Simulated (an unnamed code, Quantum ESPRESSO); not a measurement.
# Optical response of a layer of ZnF2 (model structure), part 4 of 4

Wanted: the polarisability per area and the absorbance of a ZnF2 (model structure) sheet. The structure is a model built here, which may or may not match a known phase. The cell is first relaxed with the unnamed code.

Quantum ESPRESSO 7.5; DFT, PBE, plane waves with norm-conserving potentials (PseudoDojo), scalar-relativistic, independent-particle optical response without local fields and without the non-local commutator.

So far. Step 3 (Ground state): There is a gap, 4.54 eV on this mesh (points off the mesh can give less), so no carriers' term is needed.

## 6. Dielectric function

With the density converged, the vertical transitions are summed over the zone.

This step: DFT, PBE, plane waves with norm-conserving potentials (PseudoDojo), scalar-relativistic, independent-particle optical response without local fields and without the non-local commutator (Quantum ESPRESSO 7.5).

Contents of epsilon.in:

```
&inputpp
  prefix = 'x'
  outdir = './tmp'
  calculation = 'eps'
/
&energy_grid
  smeartype = 'gauss'
  intersmear = 0.2
  wmin = 0.0
  wmax = 15
  nw = 500
/
```

Launch:

```bash
$ mpirun -n 4 epsilon.x -nk 4 -in epsilon.in
```

The program printed:

```text
[banner, memory and clock lines left out]

     Broadcasting variables...

     IMPORTANT: XC functional enforced from input :
     Exchange-correlation= PBE
                           (   1   4   3   4   0   0   0)
     Any further DFT definition will be discarded

     G-vector sticks info

     Fermi energy [eV] is: -6.58937
     The system is a dielectric...
     metallic system: redefining wmin =     0.000000

     Performing eps calculation...

     xx,yy,zz plasmon frequences [eV] are:     5.419065567    5.419065557    5.179047102
```

Numbers from this step:

* static polarisability along x: 0.6251 Å
* strongest absorbance peak: 11.18 eV
* peak absorbance: 6.843 %

Values under the direct gap are tails of Lorentzian lines. Table of absorbance of the free sheet, E ∥ x or y by photon energy; read off at these points:

photon energy (eV), absorbance of the free sheet, E ∥ x or y (%) and a bar:
```
    0.500       0.00 
    0.750       0.00 
    1.000       0.00 
    1.250       0.00 
    1.500       0.00 
    1.750       0.00 
    2.000       0.01 
    2.250       0.01 
    2.500       0.01 
    2.750       0.02 
    3.000       0.02 
    3.250       0.03 
    3.500       0.04 
    3.750       0.06 
    4.000       0.09 
    4.250       0.16 #
    4.500       0.41 ##
    4.750       1.89 ########
    5.000       2.45 ###########
    5.250       2.46 ###########
    5.500       2.33 ##########
    5.750       2.61 ###########
    6.000       1.78 ########
    6.250       2.24 ##########
    6.500       1.93 ########
    6.750       1.93 ########
    7.000       2.17 ##########
    7.250       1.84 ########
    7.500       2.51 ###########
    7.750       2.60 ###########
    8.000       3.30 ##############
    8.250       2.44 ###########
    8.500       2.52 ###########
    8.750       2.48 ###########
    9.000       3.64 ################
    9.250       4.92 ######################
    9.500       5.27 #######################
    9.750       4.78 #####################
   10.000       5.04 ######################
   10.250       4.79 #####################
   10.431       5.42 ########################
   10.500       5.30 #######################
   10.750       5.98 ##########################
   10.792       6.25 ###########################
   11.000       6.19 ###########################
   11.182       6.84 ##############################
   11.250       6.41 ############################
   11.500       5.63 #########################
   11.750       5.74 #########################
   12.000       4.93 ######################
   12.250       4.62 ####################
   12.500       4.63 ####################
   12.750       4.92 ######################
   13.000       4.76 #####################
   13.250       5.13 ######################
   13.500       4.44 ###################
   13.750       4.90 #####################
   14.000       4.42 ###################
   14.250       4.69 #####################
   14.500       5.80 #########################
   14.750       5.51 ########################
   15.000       6.13 ###########################
```

The Im polarisability per area, E ∥ x or y has structure finer than the step of the table below, so its rows give means over 0.5 eV, whole bins alone (the curve runs from 0 to 15 eV). Peaks (eV: height): 4.90: 0.859, 5.77: 0.736, 6.13: 0.646, 7.97: 0.672, 9.50: 0.920, 11.18: 1.03.

Values under the direct gap are tails of Lorentzian lines. The Im polarisability per area, E ∥ x or y by photon energy; means over each step:

| photon energy (eV) | Im polarisability per area, E ∥ x or y (Å) |
| --- | --- |
| 0.5 | 9.9e-4 |
| 1.0 | 0.00205 |
| 1.5 | 0.00330 |
| 2.0 | 0.00490 |
| 2.5 | 0.00714 |
| 3.0 | 0.0107 |
| 3.5 | 0.0175 |
| 4.0 | 0.0360 |
| 4.5 | 0.217 |
| 5.0 | 0.805 |
| 5.5 | 0.712 |
| 6.0 | 0.607 |
| 6.5 | 0.516 |
| 7.0 | 0.474 |
| 7.5 | 0.489 |
| 8.0 | 0.597 |
| 8.5 | 0.466 |
| 9.0 | 0.706 |
| 9.5 | 0.867 |
| 10.0 | 0.831 |
| 10.5 | 0.819 |
| 11.0 | 0.955 |
| 11.5 | 0.837 |
| 12.0 | 0.687 |
| 12.5 | 0.633 |
| 13.0 | 0.622 |
| 13.5 | 0.569 |
| 14.0 | 0.544 |
| 14.5 | 0.614 |

Table of Re polarisability per area, E ∥ x or y by photon energy:

photon energy (eV), Re polarisability per area, E ∥ x or y (Å) and a bar from the least value:
```
      0.0       0.63 #################
      0.5       0.63 #################
      1.0       0.64 #################
      1.5       0.65 #################
      2.0       0.67 ##################
      2.5       0.70 ##################
      3.0       0.74 ###################
      3.5       0.81 #####################
      4.0       0.93 #######################
      4.5       1.23 ##############################
      5.0       0.94 ########################
      5.5       0.53 ###############
      6.0       0.53 ###############
      6.5       0.52 ###############
      7.0       0.50 ##############
      7.5       0.53 ###############
      8.0       0.49 ##############
      8.5       0.49 ##############
      9.0       0.72 ###################
      9.5       0.45 #############
     10.0       0.33 ##########
     10.5       0.24 ########
     11.0       0.26 #########
     11.5       0.04 ####
     12.0      -0.15 
     12.5       0.02 ####
     13.0      -0.03 ##
     13.5      -0.07 ##
     14.0      -0.03 ###
     14.5       0.02 ####
     15.0      -0.02 ###
```

## 7. Summary of results

* static polarisability along x: 0.625 Å
* strongest absorbance peak: 11.2 eV
* peak absorbance: 6.84 %

**Reading.** At this level (PBE, independent particles) the ZnF2 sheet has a static in-plane polarisability of 0.63 Å and absorbs 0.0 % of green light at normal incidence. In the base run the highest peak of the absorbance is 6.8 % of normally incident light, at 11.18 eV (E ∥ x, up to 15 eV). Excitons and phonon-assisted transitions are missing, and so are local fields; PBE gaps are as a rule too small, which pulls the onset down and the polarisability up. epsilon.x leaves out the commutator of the non-local potential, so its intensities are off, as a rule too high. The sum runs over mesh points, so small or evenly spaced maxima can still be ripples of the mesh. In the base run the cell is 18.7 Å high, and the in-plane polarisability is (ε − 1) times that height over 4π; a run in another cell uses its own height.

[Machine, clock, banner and «Message from routine» lines are left out of the logs.]

[Logs are printed without paths, hosts, clocks, repeated set-up lines and the standing remarks that a program may print on its own settings, such as how far it seeks lower states.]

[Hosts, paths, dates, database ids (printed as entryN), source tags and the programs' standing remarks are cut or masked in the printed files.]
